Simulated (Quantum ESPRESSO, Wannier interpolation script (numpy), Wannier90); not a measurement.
# MnHg: cost and accuracy of the Hall conductivities, part 2 of 2

Cheaper and tighter settings are run for MnHg. Which results move, and what do they cost?

Quantum ESPRESSO and Wannier90; PBE, plane waves, spinors with spin–orbit coupling; Wannier interpolation.

So far. Step 7 (The state with spin–orbit coupling, Quantum ESPRESSO): Against the run before, the free energy moves by -102 meV an atom.

## Step 8: Wannier90

Level of this step: PBE plane-wave DFT on spinors with spin-orbit coupling, PseudoDojo norm-conserving fully relativistic potentials; Wannier functions (Wannier90).

Wannier90 is run for this member, with no localisation steps.

Input file w.win:

```
num_wann = 36
num_bands = 74
exclude_bands = 1-16
dis_win_max = 51.23
dis_froz_max = 19.37
dis_num_iter = 100
dis_conv_tol = 1e-7
dis_mix_ratio = 0.8
num_iter = 0
conv_tol = 1e-6
conv_window = 4
num_print_cycles = 50
guiding_centres = true
spinors = true
spn_formatted = true
write_u_matrices = true
begin projections
f=0.500000,0.500000,0.500000:s;p;d
f=0.000000,0.000000,0.000000:s;p;d
end projections
begin unit_cell_cart
ang
 3.31500000 0.00000000 0.00000000
 0.00000000 3.31500000 0.00000000
 0.00000000 0.00000000 3.31500000
end unit_cell_cart
begin atoms_frac
Mn 0.50000000 0.50000000 0.50000000
Hg 0.00000000 0.00000000 0.00000000
end atoms_frac
mp_grid = 4 4 4
begin kpoints
 0.0000000000 0.0000000000 0.0000000000
 0.0000000000 0.0000000000 0.2500000000
 0.0000000000 0.0000000000 0.5000000000
 ... (the rest of the uniform mesh)
end kpoints
```

Run with:

```
OMP_NUM_THREADS=1 mpirun -n 4 wannier90.x w > wannier90.out
```

The program printed:

```text
[excerpt: banners, tables of k-points and intermediate centres left out]
                                    SYSTEM
                                    ------
                              Lattice Vectors (Ang)
                    a_1     3.315000   0.000000   0.000000
                    a_2     0.000000   3.315000   0.000000
                    a_3     0.000000   0.000000   3.315000
                   Unit Cell Volume:      36.42928  (Ang^3)
                        Reciprocal-Space Vectors (Ang^-1)
                    b_1     1.895380   0.000000   0.000000
[...]
 All done: wannier90 exiting
```

Numbers from this step:

```yaml
gauge_invariant_spread: 25.88 Å²
diagonal_spread: 5.45e-4 Å²
off_diagonal_spread: 19.04 Å²
total_spread: 44.92 Å²
```

Interpolated by postw90 (geninterp) along a path through the zone, the model misses the run's bands near the Fermi energy by 16 meV r.m.s. (91 meV at most).

## Step 9: Sums over the zone

The same sums are made on Wannier90's model.

Input file berry.in:

```
seed = w
model = wannier90
reduce_mesh = true
fermi_energy = 16.37149
temperature = 300
threads = 4
electrons = 19
moments = -0.000 0.000 3.979  0.000 -0.000 -0.014
meshes = 28 28 28  64 64 64  96 96 96
outer_window = 6.43 51.23
frozen_window = 6.43 19.37
broadening = 0.05
plane = -0.5 -0.0 -0.5  1 0 0  0 0 1
plane_points = 61
node_window = 0.2
node_mesh = 14
```

Run with:

```
python berry.py berry.in
```

The program printed:

```text
Wannier interpolation of Berry-phase quantities

 bands 74, functions 36, k-points 64 (4 4 4), neighbours 6
 states in the outer window: 64 to 73; frozen: 22 to 26
 subspace: Omega_I = 25.8803 A^2 [...]; least singular value of the projections 2.39e-01; [...]; share on the trial orbitals 0.9890
 total spread 44.9204 A^2
   n      centre (A)                     spread (A^2)
   1    1.6575    1.6575    1.6575     2.0392
   2    1.6575    1.6575    1.6575     1.9967
   3    1.6575    1.6575    1.6575     1.9666
   4    1.6575    1.6575    1.6575     2.0652
   5    1.6575    1.6575    1.6575     1.9659
   6    1.6575    1.6575    1.6575     2.0652
[...]
sums are averaged over 16 operations of the point group (8 with time reversal)
 Fermi level of the model for 19 electrons at 300 K: 16.3081 eV (-63 meV from the typed one)
 model ready after 22 s

 anomalous Hall conductivity at the Fermi level (S/cm)
   mesh            T = 0: yz          zx          xy    |  T: yz          zx          xy       seconds   points summed
   28   28   28          0.0         0.0        56.0  |         0.0         0.0         7.1      25.1     21952
   64   64   64          0.0         0.0        43.9  |         0.0         0.0         7.9      29.7     25920
   96   96   96          0.0         0.0        10.4  |         0.0         0.0        -3.4      91.4     75712
 mesh 28 28 28: spin Hall z:xy x:yz y:zx     110.0     -24.7     -55.5; orbital     722.5     750.6     752.7; Nernst   0.000   0.000  -0.362
 mesh 64 64 64: spin Hall z:xy x:yz y:zx     110.0      -7.5     -54.9; orbital     730.4     746.6     747.5; Nernst   0.000   0.000  -0.237
 mesh 96 96 96: spin Hall z:xy x:yz y:zx     106.8     -10.3     -55.5; orbital     729.8     745.7     745.7; Nernst   0.000   0.000  -0.182
 largest part removed by the averaging on the shifted mesh 28 28 28 (noise of model and mesh): ahc 12, shc 13, ohc 27

 at the Fermi level, T = 300 K: states below 19.000, density of states 1.200 /eV a cell
 anomalous Nernst conductivity yz zx xy (A/(m K)):     0.000     0.000    -0.182
 plasma energies xx yy zz (eV):    5.886    5.886    5.710
 spin moment of the model (muB):    0.000    0.000    4.023
 orbital moment about the atoms (muB):   0.0000   0.0000   0.0243
 spin Hall conductivity ((hbar/e) S/cm); rows current, columns field
   x         0.0        0.0        0.0
             0.0        0.0      -10.3
             0.0       55.5        0.0
   y         0.0        0.0       10.3
             0.0        0.0        0.0
           -55.5        0.0        0.0
   z         0.0      106.8        0.0
          -106.8        0.0        0.0
             0.0        0.0        0.0
 orbital (atom-centred) Hall conductivity ((hbar/e) S/cm); rows current, columns field
   x         0.0        0.0        0.0
             0.0        0.0      745.7
             0.0     -745.7        0.0
   y         0.0        0.0     -745.7
             0.0        0.0        0.0
           745.7        0.0        0.0
   z         0.0      729.8        0.0
          -729.8        0.0        0.0
             0.0        0.0        0.0
[...]
curvature map on 61 x 61 points: largest |Omega| x y z (A^2)       38.5        0.0       21.7

 touching points of neighbouring bands within 0.2 eV: 13 found (3 s; the search isn't exhaustive)
    k (fractional)              lower band  E-EF (eV)  Chern number
   0.0680  -0.2686   0.0000       19       0.197 line or unresolved
  -0.2686   0.0680   0.0000       19       0.197 line or unresolved
  -0.0398  -0.2658   0.0000       19       0.192 line or unresolved
  -0.2658  -0.0398   0.0000       19       0.192 line or unresolved
   0.2906   0.1610   0.0000       19       0.176 line or unresolved
   0.1610   0.2906   0.0000       19       0.176 line or unresolved
   0.0000   0.0000  -0.2621       19       0.189       -1
  -0.1501  -0.2868   0.0000       19       0.188 line or unresolved
  -0.2868  -0.1501   0.0000       19       0.188 line or unresolved
   0.1362  -0.2824   0.0000       19       0.198 line or unresolved
  -0.2824   0.1362   0.0000       19       0.198 line or unresolved
   0.2686   0.0678   0.0000       19       0.197 line or unresolved
   0.0678   0.2686   0.0000       19       0.197 line or unresolved

 done after 177 s
```

Wall time 3 min (4 threads); peak memory 0.36 GiB.

Counting electrons on the dense mesh moves the Fermi energy by -63 meV from the typed one; the mesh and smearing of the self-consistent run and the miss of the model all enter. All sums of the script use the moved value.

The model follows the run's bands within 1.5 eV of the Fermi energy to 16 meV r.m.s. and 91 meV at worst, inside the 50 and 400 meV that were set as limits.

On the meshes from coarse to fine the Hall conductivity along the spin axis at 300 K reads 7, 8 and -3 S/cm. The value is small, and the last step changes it by about 11.

On the meshes from coarse to fine the spin Hall component z:xy at 300 K reads 110, 110 and 107 (hbar/e) S/cm. The last step changes it by about 3 %, so at the Fermi energy the sum has settled for this model.

## Step 10: Self-consistent run, Quantum ESPRESSO

The chain is run anew with the cutoff, the self-consistent mesh, the Wannier mesh and the top of the frozen window raised together, so their effects aren't told apart.

Starting order: parallel moments, majority spin along (0.00, 0.00, 1.00).

Input file scf.in:

```
&control
  calculation = 'scf', prefix = 'w', outdir = './tmp', pseudo_dir = './pseudo'
/
&system
  ibrav = 0, nat = 2, ntyp = 2
  ecutwfc = 96
  occupations = 'smearing', smearing = 'fd', degauss = 0.003675
  nbnd = 55
  noncolin = .true., lspinorb = .true.
  starting_magnetization(1) = 0.350, angle1(1) = 0.0000, angle2(1) = 0.0000
/
&electrons
  conv_thr = 1e-09, mixing_beta = 0.4, mixing_mode = 'plain', electron_maxstep = 100
/
CELL_PARAMETERS angstrom
 3.31500000 0.00000000 0.00000000
 0.00000000 3.31500000 0.00000000
 0.00000000 0.00000000 3.31500000
ATOMIC_SPECIES
 Mn 1.0 Mn.upf
 Hg 1.0 Hg.upf
ATOMIC_POSITIONS crystal
 Mn 0.50000000 0.50000000 0.50000000
 Hg 0.00000000 0.00000000 0.00000000
K_POINTS automatic
 8 8 8 0 0 0
```

Run with:

```
OMP_NUM_THREADS=1 mpirun -n 4 pw.x -nk 4 -in scf.in > scf.out
```

The program printed:

```text
[excerpt: banner, timings and solver notes left out]
[banner, memory and clock lines left out]
     bravais-lattice index     =            0
     lattice parameter (alat)  =       6.2644  a.u.
     unit-cell volume          =     245.8370 (a.u.)^3
     number of atoms/cell      =            2
     number of atomic types    =            2
     number of electrons       =        35.00
[...]
xc contribution           =     -92.06969796 Ry
     ewald contribution        =    -359.88400397 Ry
     total magnetization       =    -0.00    -0.00     3.94 Bohr mag/cell
     absolute magnetization    =     4.22 Bohr mag/cell
     convergence has been achieved in  11 iterations
     XML data file, charge density, pseudopotentials, collected wavefunctions
                                        0.00s GPU  (     835 calls)
                                        0.00s GPU  (     835 calls)
[key lines of the parts left out:]
!    total energy              =    -551.49746180 Ry
the Fermi energy is    16.2931 ev
```

Run time: 2.7 min. Hardware: 4 MPI ranks.

Read from the output:

```
Fermi energy           : 16.29 eV
magnetization          : 0, 0, 3.94 μB
absolute magnetization : 4.22 μB
```

The run ends ferromagnetic, in the typed pattern.

Against the run before, the free energy moves by -16 meV an atom.

## Step 11: Wannier90

Wannier90 is run for this member, with no localisation steps.

Changes to w.win since step 8:

```diff
@@ -3,4 +3,4 @@
 exclude_bands = 1-16
-dis_win_max = 51.23
-dis_froz_max = 19.37
+dis_win_max = 53.16
+dis_froz_max = 20.29
 dis_num_iter = 100
@@ -30,7 +30,7 @@
 end atoms_frac
-mp_grid = 4 4 4
+mp_grid = 5 5 5
 begin kpoints
  0.0000000000 0.0000000000 0.0000000000
- 0.0000000000 0.0000000000 0.2500000000
- 0.0000000000 0.0000000000 0.5000000000
+ 0.0000000000 0.0000000000 0.2000000000
+ 0.0000000000 0.0000000000 0.4000000000
  ... (the rest of the uniform mesh)
```

Run with:

```
OMP_NUM_THREADS=1 mpirun -n 4 wannier90.x w > wannier90.out
```

The program printed:

```text
[excerpt: banners, tables of k-points and intermediate centres left out]
                                    SYSTEM
                                    ------
                              Lattice Vectors (Ang)
                    a_1     3.315000   0.000000   0.000000
                    a_2     0.000000   3.315000   0.000000
                    a_3     0.000000   0.000000   3.315000
                   Unit Cell Volume:      36.42928  (Ang^3)
                        Reciprocal-Space Vectors (Ang^-1)
                    b_1     1.895380   0.000000   0.000000
[...]
 All done: wannier90 exiting
```

Hardware: 4 MPI ranks.

Read from the output:

- gauge-invariant spread: 26.21 Å²
- diagonal spread: 2.45e-4 Å²
- off-diagonal spread: 19.68 Å²
- total spread: 45.90 Å²

Interpolated by postw90 (geninterp) along a path through the zone, the model misses the run's bands near the Fermi energy by 24 meV r.m.s. (127 meV at most).

## Step 12: Berry-phase sums

The same sums are made on Wannier90's model.

Input file berry.in:

```
seed = w
model = wannier90
reduce_mesh = true
fermi_energy = 16.29313
temperature = 300
threads = 4
electrons = 19
moments = 0.000 0.000 3.932  -0.000 -0.000 -0.032
meshes = 30 30 30  65 65 65  95 95 95
outer_window = 6.45 53.16
frozen_window = 6.45 20.29
broadening = 0.05
plane = -0.5 -0.0 -0.5  1 0 0  0 0 1
plane_points = 61
node_window = 0.2
node_mesh = 14
```

Run with:

```
python berry.py berry.in
```

The program printed:

```text
Wannier interpolation of Berry-phase quantities

 bands 74, functions 36, k-points 125 (5 5 5), neighbours 6
 states in the outer window: 68 to 73; frozen: 24 to 26
 subspace: Omega_I = 26.2124 A^2 [...]; least singular value of the projections 2.40e-01; [...]; share on the trial orbitals 0.9875
 total spread 45.8967 A^2
   n      centre (A)                     spread (A^2)
   1    1.6575    1.6575    1.6575     2.0008
   2    1.6575    1.6575    1.6575     2.1178
   3    1.6575    1.6575    1.6575     1.9624
   4    1.6575    1.6575    1.6575     2.0683
   5    1.6575    1.6575    1.6575     1.9679
   6    1.6575    1.6575    1.6575     2.0684
[...]
sums are averaged over 16 operations of the point group (8 with time reversal)
 Fermi level of the model for 19 electrons at 300 K: 16.3025 eV (+9 meV from the typed one)
 model ready after 31 s

 anomalous Hall conductivity at the Fermi level (S/cm)
   mesh            T = 0: yz          zx          xy    |  T: yz          zx          xy       seconds   points summed
   30   30   30          0.0         0.0       -64.8  |         0.0         0.0       -61.3      35.1     27000
   65   65   65          0.0         0.0       -23.9  |         0.0         0.0       -40.3      30.3     24500
   95   95   95          0.0         0.0       -40.7  |         0.0         0.0       -49.4      75.9     68750
 mesh 30 30 30: spin Hall z:xy x:yz y:zx      97.2     -31.0     -93.0; orbital     655.3     688.4     685.6; Nernst   0.000   0.000  -0.307
 mesh 65 65 65: spin Hall z:xy x:yz y:zx     108.4     -34.3     -90.9; orbital     663.2     673.0     674.8; Nernst   0.000   0.000  -0.109
 mesh 95 95 95: spin Hall z:xy x:yz y:zx     105.6     -32.0     -91.2; orbital     663.9     673.6     674.1; Nernst   0.000   0.000  -0.119
 largest part removed by the averaging on the shifted mesh 30 30 30 (noise of model and mesh): ahc 7, shc 15, ohc 47

 at the Fermi level, T = 300 K: states below 19.000, density of states 1.204 /eV a cell
 anomalous Nernst conductivity yz zx xy (A/(m K)):     0.000     0.000    -0.119
 plasma energies xx yy zz (eV):    5.816    5.816    5.649
 spin moment of the model (muB):    0.000    0.000    4.001
 orbital moment about the atoms (muB):   0.0000   0.0000   0.0249
 spin Hall conductivity ((hbar/e) S/cm); rows current, columns field
   x         0.0        0.0        0.0
             0.0        0.0      -32.0
             0.0       91.2        0.0
   y         0.0        0.0       32.0
             0.0        0.0        0.0
           -91.2        0.0        0.0
   z         0.0      105.6        0.0
          -105.6        0.0        0.0
             0.0        0.0        0.0
 orbital (atom-centred) Hall conductivity ((hbar/e) S/cm); rows current, columns field
   x         0.0        0.0        0.0
             0.0        0.0      673.6
             0.0     -674.1        0.0
   y         0.0        0.0     -673.6
             0.0        0.0        0.0
           674.1        0.0        0.0
   z         0.0      663.9        0.0
          -663.9        0.0        0.0
             0.0        0.0        0.0
[...]
curvature map on 61 x 61 points: largest |Omega| x y z (A^2)       24.5        0.0       15.3

 touching points of neighbouring bands within 0.2 eV: 4 found (4 s; the search isn't exhaustive)
    k (fractional)              lower band  E-EF (eV)  Chern number
   0.1529   0.2862   0.0000       19       0.175 line or unresolved
   0.2862   0.1529   0.0000       19       0.175 line or unresolved
  -0.3276   0.2320   0.0000       19      -0.072 line or unresolved
   0.2320  -0.3276   0.0000       19      -0.072 line or unresolved

 done after 184 s
```

It took 3.1 min on 4 threads; peak memory 0.6 GiB; 11 min of CPU time.

The model follows the run's bands within 1.5 eV of the Fermi energy to 24 meV r.m.s. and 127 meV at worst, inside the 50 and 400 meV that were set as limits.

On the meshes from coarse to fine the Hall conductivity along the spin axis at 300 K reads -61, -40 and -49 S/cm. The last step changes it by about 18 %, so the sum is not converged.

On the meshes from coarse to fine the spin Hall component z:xy at 300 K reads 97, 108 and 106 (hbar/e) S/cm. The last step changes it by about 3 %.

## Step 13: The runs together

| run | Hall conductivity along the spin axis (S/cm) | spin Hall conductivity ((hbar/e) S/cm) | miss along the path near the Fermi energy, r.m.s. (eV) |
| --- | --- | --- | --- |
| 979.6 eV, SCF 5×5×5, Wannier 4×4×4 | 10 | 127 | 0.0212 |
| 1115.7 eV, SCF 6×6×6, Wannier 4×4×4 | -3 | 107 | 0.0159 |
| 1306.1 eV, SCF 8×8×8, Wannier 5×5×5 | -49 | 106 | 0.024 |

The runs together. Anomalous Hall conductivity against shift of the Fermi energy, zero at the neutral filling:

```csv
shift of the Fermi energy (eV),"979.6 eV, SCF 5×5×5, Wannier 4×4×4 (S/cm)","1115.7 eV, SCF 6×6×6, Wannier 4×4×4 (S/cm)","1306.1 eV, SCF 8×8×8, Wannier 5×5×5 (S/cm)"
-1.50,-130,-125,-124
-1.35,-153,-158,-151
-1.20,-183,-205,-188
-1.05,-235,-231,-259
-0.95,-308,-290,-286
-0.80,-368,-380,-382
-0.65,-272,-295,-373
-0.50,-240,-255,-267
-0.35,-181,-187,-215
-0.20,-63.2,-80.3,-115
-0.05,2,-16.6,-59.4
0.00,9.5,-3.4,-49.4
0.05,20.6,9.9,-43.2
0.20,10.6,28.7,-48.1
0.35,-98.1,-123,-129
0.50,-292,-289,-337
0.65,-593,-393,-504
0.80,20.5,235,110
0.95,298,274,265
1.05,-24.5,124,26.7
1.20,118,-28,-116
1.35,-200,233,-191
1.50,273,391,226
```

## Step 14: Summary of results

| Item | Value |
| --- | --- |
| Hall conductivity along the spin axis, 979.6 eV, SCF 5×5×5, Wannier 4×4×4 | 10 S/cm |
| Hall conductivity along the spin axis, 1115.7 eV, SCF 6×6×6, Wannier 4×4×4 | -3 S/cm, in doubt |
| Hall conductivity along the spin axis, 1306.1 eV, SCF 8×8×8, Wannier 5×5×5 | -49 S/cm, in doubt |

**Reading.** From the first to the last of the runs compared the Hall conductivity along the spin axis goes from 10 to -49 S/cm; the last two still differ by 46, so even the tightest is not shown to be converged. In doubt for 1115.7 eV, SCF 6×6×6, Wannier 4×4×4: the Hall value (on the coarsest mesh the averaging over the point group removed a part that isn't small against it). In doubt for 1306.1 eV, SCF 8×8×8, Wannier 5×5×5: the Hall value (not converged in the mesh). The spin Hall value goes 127 → 107 → 106. The net moment goes 4.04 → 4.04 → 3.94 μB, and the miss along the path 21 → 16 → 24 meV. Only the intrinsic part is computed; wherever there are carriers, scattering adds side-jump and skew parts of either sign. The typed magnetic state was kept; it was not shown to be the lowest, and a real sample may order otherwise.

[Logs and program files are shortened in this print: banners, set-up blocks, solver, clock and traceback lines can be left out without a mark of their own.]

[Logs are printed without paths, hosts, clocks, repeated set-up lines and the standing remarks that a program may print on its own settings, such as how far it seeks lower states.]

[Hosts, paths, dates, database ids (printed as entryN), source tags and the programs' standing remarks are cut or masked in the printed files.]

[Where a cell is said to come from a database of computed structures, the database is the Materials Project.]

[Lattice constants of own cells that a recipe calls measured were typed without a cited source.]

[This study's Quantum ESPRESSO runs used version 7.5.]
